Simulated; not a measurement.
# Bilayer ScCl: surface electronic structure, part 2 of 3

How far below the vacuum do the levels of bilayer ScCl lie, and where along the normal do they sit?

DFT, PBEsol, plane-wave PAW, default files, scalar-relativistic.

So far, work function, upper face (eV): step 2 (relaxing the atoms) 4.44.

## Step 3: Bands by layer

The main run: bands along the zone's path, each state's share in the top and middle regions, the DOS and the planar potential.

Input file input.yaml:

```yaml
crystal:
  lattice:
    - [3.4729999998, 0.0, 0.0]
    - [-1.7364999999, 3.0077062272, 0.0]
    - [0.0, 0.0, 29.7047453333]
  atoms:
    - { symbol: Cl, position: [0.0, 0.0, 0.7381021102] }
    - { symbol: Sc, position: [0.6666666667, 0.3333333333, 0.6851467175] }
    - { symbol: Sc, position: [0.3333333333, 0.6666666667, 0.600865598] }
    - { symbol: Cl, position: [0.0, 0.0, 0.5483546208] }
    - { symbol: Cl, position: [0.3333333333, 0.6666666667, 0.4516453792] }
    - { symbol: Sc, position: [0.0, 0.0, 0.399134402] }
    - { symbol: Sc, position: [0.6666666667, 0.3333333333, 0.3148532825] }
    - { symbol: Cl, position: [0.3333333333, 0.6666666667, 0.2618978898] }
kpoints:
  mp_grid: { grid: [12, 12, 1] }
scf:
  occupations: { method: fermi_dirac, width: 0.02 }
  n_extra_bands: 11
hamiltonian:
  xc: pbesol
  pseudopotentials: { kind: paw }
output:
  forces: true
  write_potential: true
  volumetric_format: []
  efg: { contact_densities: true }
  dos:
    projected: true
    de: 0.05
    e_range: [-30, 12]
    method: { smearing: { sigma: 0.12, scheme: gaussian } }
  eigenstates:
    kpoints:
      - [0.33333333, 0.33333333, 0.0]
      - [0.31666667, 0.31666667, 0.0]
      - [0.3, 0.3, 0.0]
      - [0.28333333, 0.28333333, 0.0]
      - [0.26666667, 0.26666667, 0.0]
      - [0.25, 0.25, 0.0]
      # [... 40 more points ...]
      - [0.36666667, 0.26666667, 0.0]
      - [0.35, 0.3, 0.0]
    e_range: [-8.0, 6.0]
    unfold:
      supercell_matrix: [[1, 0, 0], [0, 1, 0], [0, 0, 1]]
      layers:
        axis: 3
        edges: [0.127239, 0.356994, 0.404904, 0.595096, 0.643006, 0.87276]
```

Launch:

```bash
> dft run input.yaml --threads 4 --pin off --max-ram 12288MiB --backend cpu --events-out ev --progress --plain --runs-dir out
```

Numbers of over 12 decimals in the logs are rounded to 6 here.

What it wrote:

```text
[...]
Crystal: 8 atoms, lattice volume = 310.289 Å³
Basis set: ecut = 420 eV, 6045 PW (Γ), exchange–correlation on 48×48×400 points (8 copies of the dense FFT grid, shifted against one another)
Bands: 47, of which v1, the nominal top of the filled ones, is band 36 counted from 1 (35 counted from 0)
Symmetry: 12 space group operations
[...]
k-points: 19 of 144
[...]
SCF iter   1: F=—  HF=-12700.152127 eV  |F-HF|=—  |Δ(HF+E_count)|=         —  Δρ=4.02e-3  dr2=1.70e-1  ethr=1.77e-3  ⟨swp⟩=7.2  Hψ=3751  notcnv=0  defer=7
[...]
SCF iter  10: F=-12700.140862 eV  HF=-12700.140862 eV  |F-HF|=2.18e-7  |Δ(HF+E_count)|=   4.91e-7  Δρ=3.35e-6  dr2=2.26e-8  ethr=1.39e-10  ⟨swp⟩=18.5  Hψ=6522  notcnv=0
SCF 1 converged in 10 iterations: F = -12700.140862 eV  dr2 = 2.26e-8
[...]
NSCF: frozen V_eff on 48 k-points
WARN: The input density's exchange-correlation potential varies sharply where the density is thin. Do not read a vacuum level from v_tot or v_xc, or from such a field of the output density. On a cell that repeats whose density bears no net charge and no dipole along the vacuum's axis use v_es (v_loc + v_h of the components); under efield.dipole_correction with no amplitude use v_es + v_field, which holds any external [...]
SCF converged after 10 iterations
Free energy (F): -12700.140862 eV
[...]
Internal energy: -12700.115407 eV  (E = F + TS)
E sigma→0 (E₀):  -12700.128134 eV
Entropy (-TS):   -0.025455 eV (-3.182 meV/atom)
Fermi energy:    2.700544 eV
[...]
--- Forces (eV/Å), atoms counted from 1 ---
  atom   1  Cl     0.00000000     0.00000000     0.05443147
  atom   2  Sc    -0.00000000     0.00000000     0.05837675
  atom   3  Sc     0.00000000    -0.00000000     0.01067093
  atom   4  Cl    -0.00000000    -0.00000000     0.00101893
  atom   5  Cl     0.00000000     0.00000000    -0.00101893
  atom   6  Sc    -0.00000000     0.00000000    -0.01067093
  atom   7  Sc     0.00000000     0.00000000    -0.05837675
  atom   8  Cl     0.00000000    -0.00000000    -0.05443147
  max |Σ_I F_I| component: 2.78e-17 eV/Å
--- PAW observables at the nuclei: V_zz in 10²¹ V/m², potentials from the cell's mean, atoms counted from 1 ---
  atom   1  Cl V_zz =    +0.128316   η = 0.0000   by run symmetry: allowed
            electrostatic potential = -1769.960240 V   contact ρ = 24017.619790 e/Å³
  atom   2  Sc V_zz =    -1.673429   η = 0.0000   by run symmetry: allowed
            electrostatic potential = -2361.448997 V   contact ρ = 48426.921406 e/Å³
  atom   3  Sc V_zz =    -1.635944   η = 0.0000   by run symmetry: allowed
            electrostatic potential = -2361.466019 V   contact ρ = 48426.840568 e/Å³
  atom   4  Cl V_zz =    +0.087341   η = 0.0000   by run symmetry: allowed
            electrostatic potential = -1769.907554 V   contact ρ = 24017.801748 e/Å³
  atom   5  Cl V_zz =    +0.087341   η = 0.0000   by run symmetry: allowed
            electrostatic potential = -1769.907554 V   contact ρ = 24017.801748 e/Å³
  atom   6  Sc V_zz =    -1.635944   η = 0.0000   by run symmetry: allowed
            electrostatic potential = -2361.466019 V   contact ρ = 48426.840568 e/Å³
  atom   7  Sc V_zz =    -1.673429   η = 0.0000   by run symmetry: allowed
            electrostatic potential = -2361.448997 V   contact ρ = 48426.921406 e/Å³
  atom   8  Cl V_zz =    +0.128316   η = 0.0000   by run symmetry: allowed
            electrostatic potential = -1769.960240 V   contact ρ = 24017.619790 e/Å³
--- Band table (eV; the first three rows and the last of 19) ---
  k-point 0: bands = [... 32 lower, 0.7471, 1.0025, 2.8268, 3.0064, 4.1171, 4.1171, 4.1351, 4.1351, ... 7 higher]
  k-point 1: bands = [... 32 lower, 0.8625, 1.0649, 2.8398, 2.9547, 3.9504, 3.9687, 4.1294, 4.1448, ... 7 higher]
  k-point 2: bands = [... 32 lower, 1.0826, 1.1818, 2.8255, 2.8285, 3.6039, 3.6260, 4.2081, 4.2177, ... 7 higher]
  k-point 18: bands = [... 32 lower, 2.3570, 2.3570, 2.6280, 2.6302, 2.6373, 2.6373, 4.8405, 4.9374, ... 7 higher]
```

It took 15 s on 4 threads of Arm Neoverse V1, shared host; peak memory 0.91 GiB.

Numbers from this step:

```yaml
free_energy: -12700.1409 eV
energy_at_zero_smearing: -12700.1281 eV
smearing_term_ts: 0.02546 eV
fermi_energy: 2.701 eV
zero_of_energy: Fermi level
share_of_occupied_states_in_no_projected_shell: 0.0107 of the occupied states in the window
dos_at_the_fermi_level: 17.01 states/eV/cell
work_function_upper_face: 4.428 eV
work_function_lower_face: 4.428 eV
```

A(k,E), total over k along the path and E. Zero: Fermi level.

Ten even steps from '_' (0.2 eV⁻¹) to '@' (8.9 eV⁻¹), each cell a mean:
```
::--==**##%%%%%%%%%%%%%%%%%%%%##**====----::::::::::::==--::
____......::::--==++**##%%####**++++==--::........::--..____
____________....------::::::::----::..::::::::--::::..______
..........::----::..............::----::::..................
++++++++++==------::::::::::::::------================++++++
++++==--::......__________________......::--++******++++++++
......::::....________________________..::--::..............
________..::::::....__________....::::::..__________________
______________....::::::::::::::::..________________________
______________________......________________________________
____________________________________________________________
____________________________________________________________
____________________....::......____________________________
____________....--==**@@@@@@##++----::..........____________
........::--++****####++==++####++++++++++++++++++--::......
++++**##%%##++++**==::......::==**==--====++****##%%%%****++
==++##**++++####==--::::::::::::==##**++====------==++##++==
@@##++====++++----------------------++++--..........::--**@@
====++====::::......................::--++==------====++++==
__......____________..........__________..::--====--::....__
____________________________________________________________
____________________________________________________________
```
Columns: k along the path (Å⁻¹) from 0 to 2.85; rows upwards: E (eV) from -7.7 to 2.01.

A(k,E), top over k along the path and E. Zero: Fermi level.

Ten even steps from '_' (0.04 eV⁻¹) to '@' (2.36 eV⁻¹), each cell a mean:
```
::--==++**##%%########%%##%%####++==------::::::::::::----::
______....::::--==++**######**++++====--::........::::..____
____________....----::::..::::----::....::::::::::....______
..........::----::..............::----::....................
++++++++====----::::::::::::::::::----========----======++++
======::::......____________________....::--==++++++++++====
......::::....________________________..::::::............__
________..::::::....__________....::::::..__________________
______________....::::::::::::::::..________________________
______________________......________________________________
____________________________________________________________
____________________________________________________________
____________________....::......____________________________
____________..::--==**@@@@@@##++==--::..........____________
........::--++++++****==--==****====++++++++++++++--........
++++**##%%**==--++--..........--++--::--==++++****%%@@**++++
++**##**++**%%%%==::..........::==%%%%**++==--------==##**++
%%**====++**==--====================++++--............--**%%
----====--..______......::......____..::==++==----==++++==--
__________________________________________..::----::....____
____________________________________________________________
____________________________________________________________
```
Columns: k along the path (Å⁻¹) from 0 to 2.85; rows upwards: E (eV) from -7.7 to 2.01.

A(k,E), middle over k along the path and E. Zero: Fermi level.

Ten even steps from '_' (0.05 eV⁻¹) to '@' (3.92 eV⁻¹), each cell a mean:
```
....::--------------------------::::..........____..........
____________....::::::--------::::::::....________....______
________________......______........____..........__________
____________......________________......____________________
............................................................
......____________________________________..................
____________________________________________________________
____________________________________________________________
____________________________________________________________
____________________________________________________________
____________________________________________________________
____________________________________________________________
____________________............____________________________
____________....--==**@@@@@@**==--::::............__________
......::::==++****%%@@**++**%%%%**********++++++++--::......
******##%%##****##++--......::==##++++++++****####%%##******
--==****++==++**==--::::::::::--==++++----========++****==--
@@%%++====++++--..................--++==--::........::==##@@
******++++==------::::......::::::----++++==--::::--==++****
..........________....::::::....______..::--++++++==--::....
____________________________________________......__________
____________________________________________________________
```
Columns: k along the path (Å⁻¹) from 0 to 2.85; rows upwards: E (eV) from -7.7 to 2.01.

Peaks of A(k,E) at the labelled points: for each region the eleven nearest the zero at most, each over 6 % of that point's highest, and the highest may be left out; weight and spread sum the levels within three half widths or 0.3 eV, so near peaks share levels. Peaks of the spectral function, the first 40 of 47 rows:

```tsv
point	weight on	E (eV)	A (1/eV)	weight near the peak	rms spread of levels (eV)
K	total	-5.82	9.837	8	0.16
K	total	-4.9	6.676	4	0.048
K	total	-0.08	7.617	6	0.13
K	top	-5.82	2.266	2	0.14
K	top	-5.64	2.309	2	0.14
K	top	-4.96	1.79	1.001	0.022
K	top	-0.08	1.899	1.499	0.131
K	middle	-5.82	5.109	3.859	0.138
K	middle	-4.86	3.143	1.846	0.021
K	middle	-0.08	0.965	0.742	0.129
Γ	total	-6.48	2.037	2	0.295
Γ	total	-5.86	3.561	3	0.274
Γ	total	-5.28	2.341	2	0.27
Γ	total	-4.04	11.94	8	0.059
Γ	total	0.22	3.025	2	0.09
Γ	total	1.46	8.759	10	0.259
Γ	total	1.98	7.898	10	0.259
Γ	top	-5.86	1.47	0.977	0.138
Γ	top	-4.02	3.197	2	0.015
Γ	top	-1.74	0.636	0.508	0.128
Γ	top	0.22	0.763	0.506	0.09
Γ	top	1.46	2.169	2.482	0.26
Γ	top	1.98	1.973	2.482	0.26
Γ	middle	-6.48	1.409	0.884	0.144
Γ	middle	-5.28	1.391	0.779	0.128
Γ	middle	-4.1	5.644	3.81	0.058
Γ	middle	0.24	0.616	0.404	0.09
Γ	middle	1.48	1.672	1.885	0.251
Γ	middle	1.98	1.436	1.885	0.251
M	total	-6.44	5.665	4	0.096
M	total	-4.98	5.925	8	0.278
M	total	-4.52	6.587	7	0.23
M	total	-0.2	7.052	6	0.161
M	total	1	3.537	2	0.03
M	total	2.06	3.574	2	0.016
M	top	-6.42	1.639	1	0.014
M	top	-5.02	1.824	2	0.266
M	top	-4.52	1.812	1.996	0.265
M	top	-0.2	1.821	1.501	0.157
M	top	1	0.883	0.499	0.03
```

The DOS has structure finer than the step of the table below, so its rows give means over 2 eV, whole bins alone (the curve runs from -30.0 to 1.82 eV). Peaks (eV: height): total -28.1: 72.5, -16.6: 18.1, -4.9: 15.1, -0.1: 18.2; Cl 3p -6.1: 9.12, -4.9: 13.2; Sc 3d -0.1: 15.4, 1.6: 8.26; Sc 4s -16.8: 0.742, -5.3: 0.610, -1.5: 1.34, -0.1: 0.745; Sc 4p* -4.9: 0.178, -0.1: 1.36.

* holds the states left over by the projection beside any projected weight of its own. DOS against E, zero at the Fermi level; means over each step; values in states/eV/cell:

```tsv
E (eV)	total	Cl 3p	Sc 3d	Sc 4s	Sc 4p*	Cl 3s	Sc 3p
-28	12.0	0.0461	0.0226	0.0258	0	0.0214	11.9
-26	0	0	0	0	0	0	0
-24	0	0	0	0	0	0	0
-22	0	0	0	0	0	0	0
-20	0	0	0	0	0	0	0
-18	0.219	6.1e-4	0.00288	0.0276	0.00185	0.186	0
-16	3.78	0.0131	0.148	0.166	0.0296	3.42	0
-14	0	0	0	0	0	0	0
-12	0	0	0	0	0	0	0
-10	0	0	0	0	0	0	0
-8	0	0	0	0	0	0	0
-6	6.86	5.87	0.506	0.352	0.0733	0.0600	0
-4	5.14	4.53	0.473	0.0556	0.0502	0.0254	0
-2	0.929	0.180	0.204	0.459	0.0679	0.0181	0
0	4.98	0.234	4.01	0.392	0.331	0.0158	0
```

Sums over each group's atoms; a table of it gives point samples, which can step over narrow peaks. DOS of the group against E, zero at the Fermi level; 7 of 15 lines; values in states/eV:

```tsv
E (eV)	middle: Cl 3p	layer 1: Cl 3p	other layers: Cl 3p	other layers: Sc 3d	layer 3: Sc 3d	layer 2: Sc 3d	other layers: Sc 4s
-28	0.0728	0.0332	0.0332	0.0329	0.0165	0.0164	0.0338
-26	0	0	0	0	0	0	0
-24	0	0	0	0	0	0	0
-22	0	0	0	0	0	0	0
-20	0	0	0	0	0	0	0
-18	0	0	0	0	0	0	0
-16	0	1.2e-5	1.2e-5	3.4e-4	4.4e-5	2.9e-4	4.0e-5
-14	0	0	0	0	0	0	0
-12	0	0	0	0	0	0	0
-10	0	0	0	0	0	0	0
-8	0	0	0	0	0	0	0
-6	3.20	1.86	1.86	0.305	0.132	0.173	0.196
-4	0.880	0.693	0.693	0.135	0.0534	0.0817	0.00241
-2	0.0198	0.0125	0.0125	0.00225	0.00104	0.00121	0.0590
0	0.275	0.136	0.136	5.71	2.84	2.86	0.270
```

Simulated valence spectra by photon energy, shown to 13 eV, since a deeper line would dwarf them at some energies; the 100 % can be that line's tail at the edge; this run's widths, added to any smearing of the DOS itself: Gaussian 0.35 eV, Lorentzian 0.2 eV plus 0.05 an eV of depth. The intensity by binding energy, zero at the Fermi level; values in % of the maximum within 13 eV:

```tsv
binding energy (eV)	21.2 eV	40.8 eV	1486.7 eV	5414.7 eV
-1	1.89	2.35	1.18	1.49
0	56.2	85.4	12.1	11.1
1	18.2	23.8	11.0	19.6
2	4.13	3.09	5.08	8.40
3	4.80	2.17	5.08	5.54
4	36.9	14.2	35.5	33.9
5	99.4	35.9	99.5	99.7
6	59.3	20.8	60.3	61.2
7	10.7	3.58	11.9	12.6
8	2.71	1.02	3.74	4.62
9	1.32	0.551	2.52	3.62
10	0.791	0.384	2.25	3.69
11	0.532	0.321	2.38	4.33
12	-	0.320	2.85	5.67
```

Maxima picked by a test of local sharpness, so broad peaks and shoulders can be missing; peaks within 0.45 eV of a curve's cut are left out. Valence peaks, by row:

```tsv
photon energy (eV)	binding energy (eV)	height (% of the maximum within 13 eV)	main shell	its share (%)
21.2	4.95	100	Cl 3p	88.81
21.2	0.15	65.94	Sc 3d	95.26
40.8	16.6	11.63	Cl 3s	70.92
40.8	5	36.06	Cl 3p	50.57
40.8	0.15	100	Sc 3d	99.07
1487	28.15	335.1	Sc 3p	99.64
1487	16.6	113.2	Cl 3s	97.23
1487	4.95	100	Cl 3p	93.47
1487	1.35	12	Cl 3p	41.05
1487	0.15	14.45	Sc 3d	55.18
5415	28.15	397.6	Sc 3p	99.35
5415	16.6	298.7	Cl 3s	98.28
5415	5	100	Cl 3p	85.52
5415	1.35	22.51	Sc 4s	63.59
5415	0.2	13.85	Sc 4s	42.55
```

The planar mean, electrostatic potential oscillates, so the rows of the table below give means over windows of 2.08 Å about each position, cut where the curve ends. Its maxima inside the range that stand out by 2 % of the span (Å: eV): 8.5: -4.83, 10.5: 1.20, 12.6: -4.92, 14.9: 3.78, 17.1: -4.92, 19.2: 1.20, 21.2: -4.83. Its minima: 7.9: -8.15, 9.4: -11.8, 11.9: -11.8, 13.4: -8.24, 16.3: -8.24, 17.8: -11.8, 20.3: -11.8, 21.8: -8.15.

From the Fermi level. The planar mean, electrostatic potential by z; means over each step:

```tsv
z (Å)	planar mean, electrostatic potential (eV)
1.04	4.43
3.12	4.43
5.20	4.40
7.28	-2.26
9.36	-6.63
11.44	-5.43
13.52	-4.09
15.60	-1.47
17.68	-7.23
19.76	-4.84
21.84	-4.88
23.92	4.19
26.00	4.43
28.08	4.43
```

[end of part 2 of 3]

[Logs are printed without paths, hosts, clocks, repeated set-up lines and the standing remarks that a program may print on its own settings, such as how far it seeks lower states.]

[Hosts, paths, dates, database ids (printed as entryN), source tags and the programs' standing remarks are cut or masked in the printed files.]

[Maps of the electrostatic potential energy from the program leave out the sawtooth potential of an applied field or a dipole correction, so their vacuum need not be flat; work functions include it.]
